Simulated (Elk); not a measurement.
# Electronic structure of magnetic SrMn2P2

Wanted: the exchange-split electronic structure of SrMn2P2.

Main program and level: Elk 11.2.3 (patched build); PBE; all-electron APW+lo, Dirac cores, scalar-relativistic bands.

### 1. Starting point

Symmetry: P-3m1, No. 164, trigonal system. The conventional cell has a = 3.852 Å, b = 3.852 Å, c = 7.126 Å, α = 90.00°, β = 90.00°, γ = 120.00°. Nearest to Sr lie 6 P at 3.06 Å. Mn has 4 P at 2.27 to 2.32 Å nearest. P has 4 Mn at 2.27 to 2.32 Å and 3 Sr at 3.06 Å nearest. Farther neighbours are not listed.

As a file:

```cif
data_structure
_symmetry_space_group_name_H-M 'P 1'
_symmetry_Int_Tables_number 1
_cell_length_a 3.8517
_cell_length_b 3.8517
_cell_length_c 7.1257
_cell_angle_alpha 90.000
_cell_angle_beta 90.000
_cell_angle_gamma 120.000
_cell_volume 91.55
loop_
_atom_site_label
_atom_site_type_symbol
_atom_site_fract_x
_atom_site_fract_y
_atom_site_fract_z
_atom_site_occupancy
Sr1 Sr 0.00000 0.00000 0.00000 1
Mn2 Mn 0.66667 0.33333 0.38777 1
Mn3 Mn 0.33333 0.66667 0.61223 1
P4 P 0.66667 0.33333 0.70594 1
P5 P 0.33333 0.66667 0.29406 1
```

The cell comes from a database of computed structures and need not be the stable phase.

### 2. The magnetic state

Bands and densities of states are read from a converged potential, so the magnetic state comes first.

This is the lowest of the starts that converged (antiferro +-).

Moments are seeded by fields in the spheres (the last three columns under atoms), set against the wanted direction and reduced each loop.

The input, elk.in:

```
tasks
  0

xctype
  20

reducebf
  0.5

epsengy
  1e-05

maxscl
  100

rgkmax
  7.0

nempty
  12

swidth
  0.003

lmaxi
  3

spinpol
  .true.

sppath
  './'

avec
  7.27870795991 0.00000000000 0.00000000000
  -3.63935397995 6.30354600004 0.00000000000
  0.00000000000 0.00000000000 13.46571026337

atoms
  3
  'Sr.in'
  1
  0.0000000000 0.0000000000 0.0000000000   0.000000 0.000000 0.000000
  'Mn.in'
  2
  0.6666666700 0.3333333300 0.3877740000   0.000000 0.000000 -0.175000
  0.3333333300 0.6666666700 0.6122260000   0.000000 0.000000 0.175000
  'P.in'
  2
  0.6666666700 0.3333333300 0.7059410000   0.000000 0.000000 0.000000
  0.3333333300 0.6666666700 0.2940590000   0.000000 0.000000 0.000000

ngridk
  8 8 4
```

Launch:

```sh
$ OMP_NUM_THREADS=4 elk
```

Numbers of over 12 decimals in the logs are rounded to 6 here.

Output:

```text
Warning(gndstate): core states of species 3 leak from the muffin-tin :   0.8808549571E-03

--- INFO.OUT ---
┌─────────────────────────┐
│ Elk code version 11.2.3 │
└─────────────────────────┘

All units are atomic (Hartree, Bohr, etc.)

┌─────────────────────────────────────────────────┐
│ Ground-state run starting from atomic densities │
└─────────────────────────────────────────────────┘

Lattice vectors :
   7.278707960       0.000000000       0.000000000
  -3.639353980       6.303546000       0.000000000
   0.000000000       0.000000000       13.46571026

Species : 1 (Sr)
 parameters loaded from : Sr.in
 name : strontium
 nuclear charge    :   -38.00000000
 electronic charge :    38.00000000
 atomic mass :    159721.4892
 muffin-tin radius :    2.600000000
 number of radial points in muffin-tin :   1193
 inner part over the whole radius :   0.9909106339E-02
 number on inner part of muffin-tin    :    847
 approximate nuclear radius :   0.8067967193E-04
 number of mesh points to nuclear radius :    415
 atomic positions (lattice), magnetic fields (Cartesian) :
  1 :   0.00000000  0.00000000  0.00000000    0.00000000  0.00000000  0.00000000

Species : 2 (Mn)
 parameters loaded from : Mn.in
 name : manganese
 nuclear charge    :   -25.00000000
 electronic charge :    25.00000000
 atomic mass :    100145.9370
 muffin-tin radius :    2.209223289
 number of radial points in muffin-tin :    993
 inner part over the whole radius :   0.9885921301E-02
 number on inner part of muffin-tin    :    698
 approximate nuclear radius :   0.7074591925E-04
 number of mesh points to nuclear radius :    332
 atomic positions (lattice), magnetic fields (Cartesian) :
  1 :  -0.33333333  0.33333333  0.38777400    0.00000000  0.00000000 -0.17500000
  2 :   0.33333333 -0.33333333 -0.38777400    0.00000000  0.00000000  0.17500000

Species : 3 (P)
 parameters loaded from : P.in
 name : phosphorus
 nuclear charge    :   -15.00000000
 electronic charge :    15.00000000
 atomic mass :    56461.71230
 muffin-tin radius :    2.025121348
 number of radial points in muffin-tin :    793
 inner part over the whole radius :   0.9854957698E-02
 number on inner part of muffin-tin    :    552
 approximate nuclear radius :   0.6081821256E-04
 number of mesh points to nuclear radius :    250
 atomic positions (lattice), magnetic fields (Cartesian) :
  1 :  -0.33333333  0.33333333 -0.29405900    0.00000000  0.00000000  0.00000000
  2 :   0.33333333 -0.33333333  0.29405900    0.00000000  0.00000000  0.00000000

Total number of atoms per unit cell :    5
Total muffin-tin volume :    233.5312778
 ratio of muffin-tin to unit cell volume :   0.3779867435

Spin treatment :
 spin-polarised
 global magnetic field (Cartesian) :    0.000000000       0.000000000       0.000000000
 collinear magnetisation in z-direction

Number of Bravais lattice symmetries :   24
Number of crystal symmetries         :   12
Crystal has inversion symmetry
Real symmetric eigensolver will be used

k-point grid :      8     8     4
k-point offset :    0.000000000       0.000000000       0.000000000
k-point set is reduced with full crystal symmetry group
Total number of k-points :       35

Muffin-tin radius times maximum |G+k| :    7.000000000
 using average radius
Maximum |G+k| for APW functions       :    3.162072684
Maximum (1/2)|G+k|²                   :    4.999351829
Maximum |G| for potential and density :    12.00000000
Constant for pseudocharge density :    8
 order of it for each species :   15  15  15
 order of it for pair densities of each species (exact exchange by exxq0 0: 15) :   13  10   7
Radial integration step length :    1

G-vector grid sizes :     28    28    54
Number of G-vectors :    17979

Maximum angular momentum used for
 APW functions            :    8
 outer part of muffin-tin :    6
 inner part of muffin-tin :    3

Number of empty states         :     60
Total number of valence states :    172
Total number of core states    :     68

Third-order local-orbitals added for an l without core states : T
Total number of local-orbitals :     64

Exchange-correlation functional :     20     0     0
 Perdew-Burke-Ernzerhof, Phys. Rev. Lett. 77, 3865 (1996)
 gradient requirement :    1
 generalised gradient approximation (GGA)

Smearing type :    3
 Fermi-Dirac
Smearing width :   0.3000000000E-02
Effective electronic temperature (K) :    947.3250744

Mixing type :    3
 Broyden mixing, J. Phys. A: Math. Gen. 17, L317 (1984)

Kohn-Sham potential initialised from atomic data

┌──────────────────────────────┐
│ Self-consistent loop started │
└──────────────────────────────┘

┌─────────────────┐
│ Loop number : 1 │
└─────────────────┘

Energies :
 Fermi                       :     0.161213
 sum of occupied eigenvalues :     -3605.3794391086
 electron kinetic            :      6308.5606665519
 core electron kinetic       :      6006.1732692414
 Coulomb                     :     -12234.660164327
 Coulomb potential           :     -9566.5374090931
 nuclear-nuclear             :     -836.49162167541
 electron-nuclear            :     -13249.522574184
 Hartree                     :      1851.3540315328
 Madelung                    :     -7451.3914597802
 xc potential                :     -347.17352534893
 xc effective B-field        :    -0.225863
 external B-field            :      0.000000
 exchange                    :     -251.26569233371
 correlation                 :     -5.376121
 electron entropic           :    -0.30708258142214E-02
 total energy                :     -6182.7443822975
 (external B-field energy excluded from total)

Density of states at Fermi energy :    108.7018684
 (states/Hartree/unit cell)

Estimated indirect band gap :   0.2173045491E-02
 from k-point 10 to k-point 9
Estimated direct band gap   :   0.2028401114E-01
 at k-point 10

Charges :
 core                        :    68.00000000
 valence                     :    50.00000000
 interstitial                :    8.690718846
 muffin-tins (core leakage)
  species : 1 (Sr)
   atom 1                    :    35.91015275     (  0.2902403400E-04)
  species : 2 (Mn)
   atom 1                    :    23.66869088     ( -0.2199023044E-06)
   atom 2                    :    23.66869088     ( -0.2199023044E-06)
  species : 3 (P)
   atom 1                    :    13.03087332     (  0.8911063930E-03)
   atom 2                    :    13.03087332     (  0.8911063930E-03)
 total in muffin-tins        :    109.3092812
 total calculated charge     :    117.9979615
 total charge                :    118.0000000
 error                       :   0.2038525860E-02

Moments :
 interstitial                :   0.4801074306E-16
 muffin-tins
  species : 1 (Sr)
   atom 1                    :  -0.2078367264E-21
  species : 2 (Mn)
   atom 1                    :    2.398469440
   atom 2                    :   -2.398469440
  species : 3 (P)
   atom 1                    :   0.1725191204E-01
   atom 2                    :  -0.1725191204E-01
 total in muffin-tins        :  -0.3469446952E-17
 total moment                :   0.4454129611E-16

[... earlier loops left out ...]

┌──────────────────┐
│ Loop number : 24 │
└──────────────────┘

Energies :
 Fermi                       :     0.279930
 sum of occupied eigenvalues :     -3593.5646422310
 electron kinetic            :      6308.4968771721
 core electron kinetic       :      6005.4276028499
 Coulomb                     :     -12233.492028254
 Coulomb potential           :     -9569.0033529799
 nuclear-nuclear             :     -836.49162167541
 electron-nuclear            :     -13244.603036483
 Hartree                     :      1847.6026299045
 Madelung                    :     -7448.9903517637
 xc potential                :     -332.77932878648
 xc effective B-field        :    -0.278837
 external B-field            :      0.000000
 exchange                    :     -251.09414463290
 correlation                 :     -5.375556
 electron entropic           :    -0.29562352535792E-02
 total energy                :     -6181.4678077100
 (external B-field energy excluded from total)

Density of states at Fermi energy :    103.1184213
 (states/Hartree/unit cell)

Estimated indirect band gap :   0.3471181290E-02
 from k-point 8 to k-point 9
Estimated direct band gap   :   0.1339181775E-01
 at k-point 3

Charges :
 core                        :    68.00000000
 valence                     :    50.00000000
 interstitial                :    9.016227172
 muffin-tins (core leakage)
  species : 1 (Sr)
   atom 1                    :    36.04640003     (  0.2855493948E-04)
  species : 2 (Mn)
   atom 1                    :    23.51699292     ( -0.2199028213E-06)
   atom 2                    :    23.51699292     ( -0.2199028213E-06)
  species : 3 (P)
   atom 1                    :    12.95169348     (  0.8808549571E-03)
   atom 2                    :    12.95169348     (  0.8808549571E-03)
 total in muffin-tins        :    108.9837728
 total calculated charge     :    117.9979966
 total charge                :    118.0000000
 error                       :   0.2003374776E-02

Moments :
 interstitial                :  -0.1959101091E-15
 muffin-tins
  species : 1 (Sr)
   atom 1                    :  -0.6789750411E-21
  species : 2 (Mn)
   atom 1                    :    2.658825901
   atom 2                    :   -2.658825901
  species : 3 (P)
   atom 1                    :   0.2793249843E-01
   atom 2                    :  -0.2793249843E-01
 total in muffin-tins        :  -0.8951173136E-15
 total moment                :  -0.1091027423E-14

┌──────────────────────────────┐
│ Self-consistent loop stopped │
└──────────────────────────────┘

Warning : core states of species 3 leak from the muffin-tin :   0.8808549571E-03

Wrote STATE.OUT
```

Run time: 3.9 min. Hardware: 4 threads of Arm Neoverse V2, shared host; peak memory 0.46 GiB; 15 min of CPU time.

Spin moment in the muffin-tin sphere by atom:

| atom | spin moment in the muffin-tin sphere (μB) |
| --- | --- |
| Sr1 | 0.00 |
| Mn2 | 2.66 |
| Mn3 | -2.66 |
| P4 | 0.03 |
| P5 | -0.03 |

Numbers from this step:

```
density of states at the Fermi level : 3.790 states/eV/cell
moment between the spheres           : 0 μB
magnetization                        : 0 μB
final state                          : antiferromagnetic
```

### 3. Levels along a path and on the mesh

The potential is kept. Point names follow a standard table for this cell's lattice and can differ from other conventions. The density of states is interpolated from the levels on the mesh (so its value at the Fermi level can differ from the smeared one of the ground-state run), and the bands are solved anew along a path of special points.

elk.in, as its differences from that of step 2:

```diff
@@ -1,3 +1,5 @@
 tasks
-  0
+  10
+  20
+  15
 
@@ -45,4 +47,4 @@
   2
-  0.6666666700 0.3333333300 0.3877740000   0.000000 0.000000 -0.175000
-  0.3333333300 0.6666666700 0.6122260000   0.000000 0.000000 0.175000
+  0.6666666700 0.3333333300 0.3877740000   0.000000 0.000000 -0.000175
+  0.3333333300 0.6666666700 0.6122260000   0.000000 0.000000 0.000175
   'P.in'
@@ -54 +56,15 @@
   8 8 4
+
+wplot
+  300 60 1
+  -0.35000 0.25000
+
+plot1d
+  7 84
+  0.00000000 0.00000000 0.00000000
+  0.50000000 0.00000000 0.00000000
+  0.33333333 0.33333333 0.00000000
+  0.00000000 0.00000000 0.00000000
+  0.00000000 0.00000000 0.50000000
+  0.50000000 0.00000000 0.50000000
+  0.33333333 0.33333333 0.50000000
```

Launch:

```sh
$ OMP_NUM_THREADS=4 elk
```

Output:

```text
┌─────────────────────────────────┐
│ Elk code version 11.2.3 started │
└─────────────────────────────────┘

Info(readinput): the functional depends on the density's gradient
 muffin-tin radial points multiplied by    2.00000
 (not where nrmtscf is given)

┌───────────────────┐
│ Current task : 10 │
└───────────────────┘
Info(checkmt): changed muffin-tin radius of species 2 (Mn) from   2.4000 to   2.2092
Info(checkmt): changed muffin-tin radius of species 3 (P) from   2.2000 to   2.0251

Info(writedos):
 Total density of states written to TDOS.OUT

 Partial density of states written to PDOS_Sss_Aaaaa.OUT
 for all species and atoms

 Spin-quantisation axis :    0.000000000       0.000000000       1.000000000

 Eigenvalues of a random matrix symmetrised with the site
 symmetries in the Yₗₘ basis written to ELMIREP.OUT for all
 species and atoms. Degenerate eigenvalues correspond to
 irreducible representations of each site symmetry group

 Interstitial density of states written to IDOS.OUT

 Fermi energy is at zero in plots

 DOS units are states/Hartree/unit cell

┌───────────────────┐
│ Current task : 20 │
└───────────────────┘

Info(bandstr):
 Band structure plot written to BAND.OUT

 Fermi energy is at zero in plot

 Vertex location lines written to BANDLINES.OUT

┌───────────────────┐
│ Current task : 15 │
└───────────────────┘

Info(writelsj):
 muffin-tin L, S and J expectation values written to LSJ.OUT

┌──────────────────┐
│ Elk code stopped │
└──────────────────┘
```

It took 68 s on 4 threads; peak memory 0.75 GiB; 3.8 min of CPU time.

The electronic bands at the labelled points (eV, zero at the Fermi level; # counts the bands kept):

| point | up #10 | up #11 | up #12 | up #13 | down #10 | down #11 | down #12 | down #13 |
| --- | --- | --- | --- | --- | --- | --- | --- | --- |
| Γ | 0.36 | 0.36 | 1.47 | 1.72 | 0.36 | 0.36 | 1.47 | 1.72 |
| 0.47 of the way | -0.50 | -0.15 | 0.22 | 1.40 | -0.49 | -0.15 | 0.22 | 1.40 |
| M | -0.95 | -0.93 | -0.21 | 0.64 | -0.95 | -0.93 | -0.21 | 0.64 |
| halfway | -1.16 | -0.87 | -0.02 | 0.42 | -1.16 | -0.87 | -0.02 | 0.42 |
| K | -1.31 | -0.98 | 0.09 | 0.34 | -1.31 | -0.98 | 0.09 | 0.34 |
| halfway | -0.76 | -0.40 | 0.13 | 1.18 | -0.76 | -0.40 | 0.13 | 1.18 |
| Γ | 0.36 | 0.36 | 1.47 | 1.72 | 0.36 | 0.36 | 1.47 | 1.72 |
| 0.56 of the way | 0.31 | 0.31 | 1.01 | 1.72 | 0.31 | 0.31 | 1.01 | 1.72 |
| A | 0.26 | 0.26 | 0.84 | 1.72 | 0.26 | 0.26 | 0.84 | 1.72 |
| 0.47 of the way | -0.59 | -0.11 | 0.65 | 1.16 | -0.59 | -0.11 | 0.65 | 1.16 |
| L | -1.12 | -0.86 | 0.41 | 0.50 | -1.12 | -0.86 | 0.41 | 0.50 |
| halfway | -1.19 | -0.96 | 0.15 | 0.59 | -1.19 | -0.96 | 0.15 | 0.59 |
| H | -1.34 | -1.05 | 0.01 | 0.70 | -1.34 | -1.05 | 0.01 | 0.70 |

The density of states has structure finer than the step of the table below, so its rows give means over 0.5 eV, whole bins alone (the curve runs from -9.52 to 6.75 eV). Peaks (eV: height): up = down -4.79: 4.40, -3.65: 4.59, -3.27: 5.18, -1.96: 5.71; Sr1 p up = Sr1 p down -4.79: 0.0416, -3.65: 0.055, -3.27: 0.0477, 4.30: 0.0376; Mn2 d up -3.65: 1.40, -3.27: 1.22, -1.96: 2.90, -0.82: 1.58; Mn2 d down 0.11: 1.55, 0.60: 1.30, 0.98: 2.04, 1.41: 1.57; P4 p up -4.79: 0.498, -3.65: 0.543, -3.27: 0.834, -2.94: 0.659.

Density of states against energy, zero at the Fermi level; means over each step; values in states/eV/cell:

| energy (eV) | up = down | Sr1 p up = Sr1 p down | Mn2 d up | Mn2 d down | P4 p up | P4 p down |
| --- | --- | --- | --- | --- | --- | --- |
| -6.0 | 0 | 0 | 0 | 0 | 0 | 0 |
| -5.5 | 0.106 | 3.1e-4 | 0.00689 | 0.00319 | 0.00763 | 0.0165 |
| -5.0 | 2.54 | 0.0185 | 0.278 | 0.0844 | 0.236 | 0.339 |
| -4.5 | 1.24 | 0.0108 | 0.231 | 0.0492 | 0.117 | 0.157 |
| -4.0 | 1.75 | 0.0117 | 0.487 | 0.0844 | 0.175 | 0.228 |
| -3.5 | 3.46 | 0.0329 | 1.03 | 0.188 | 0.420 | 0.405 |
| -3.0 | 2.89 | 0.0250 | 0.655 | 0.255 | 0.507 | 0.228 |
| -2.5 | 0.312 | 8.9e-4 | 0.213 | 0.0124 | 0.00804 | 0.00725 |
| -2.0 | 3.50 | 0.0138 | 1.84 | 0.404 | 0.195 | 0.0641 |
| -1.5 | 1.47 | 0.00982 | 0.794 | 0.149 | 0.0540 | 0.0280 |
| -1.0 | 2.58 | 0.0133 | 1.20 | 0.407 | 0.0389 | 0.114 |
| -0.5 | 1.48 | 0.00404 | 0.597 | 0.381 | 0.0107 | 0.0833 |
| 0.0 | 1.82 | 0.00565 | 0.298 | 0.868 | 0.0111 | 0.0437 |
| 0.5 | 1.53 | 0.00684 | 0.162 | 0.803 | 0.0144 | 0.0273 |
| 1.0 | 2.55 | 0.00813 | 0.230 | 1.45 | 0.0327 | 0.0660 |
| 1.5 | 2.29 | 0.00770 | 0.255 | 1.08 | 0.0485 | 0.114 |
| 2.0 | 0.917 | 0.00356 | 0.108 | 0.445 | 0.0395 | 0.0287 |
| 2.5 | 1.44 | 0.00574 | 0.142 | 0.698 | 0.0987 | 0.0555 |
| 3.0 | 0.858 | 0.00443 | 0.0574 | 0.242 | 0.0559 | 0.0326 |
| 3.5 | 1.04 | 0.00853 | 0.0814 | 0.196 | 0.0541 | 0.0463 |
| 4.0 | 1.32 | 0.0182 | 0.0820 | 0.200 | 0.0614 | 0.0630 |
| 4.5 | 0.901 | 0.0236 | 0.0541 | 0.122 | 0.0369 | 0.0368 |
| 5.0 | 0.931 | 0.00642 | 0.0334 | 0.0640 | 0.0237 | 0.0243 |
| 5.5 | 2.09 | 0.0159 | 0.0970 | 0.175 | 0.0409 | 0.0423 |
| 6.0 | 2.20 | 0.0225 | 0.0849 | 0.196 | 0.0487 | 0.0520 |

### 4. What came out

- state: antiferromagnetic
- largest moment: 2.66 μB

What this shows: Right at the Fermi level (the table gives means over its steps) the density of states is 2.2 states/eV a cell for spin up and 2.2 for spin down. Within the window shown, the centres of the Mn2 d states of the two spins lie 2.4 eV apart, a rough measure of the splitting of the spins. The state is the lowest of the starts that converged. These are Kohn–Sham levels without spin–orbit coupling.

[Logs and program files are shortened in this print: banners, set-up blocks, solver, clock and traceback lines can be left out without a mark of their own.]

[Logs are printed without paths, hosts, clocks, repeated set-up lines and the standing remarks that a program may print on its own settings, such as how far it seeks lower states.]

[Hosts, paths, dates, database ids (printed as entryN), source tags and the programs' standing remarks are cut or masked in the printed files.]

[Where a cell is said to come from a database of computed structures, the database is the Materials Project.]
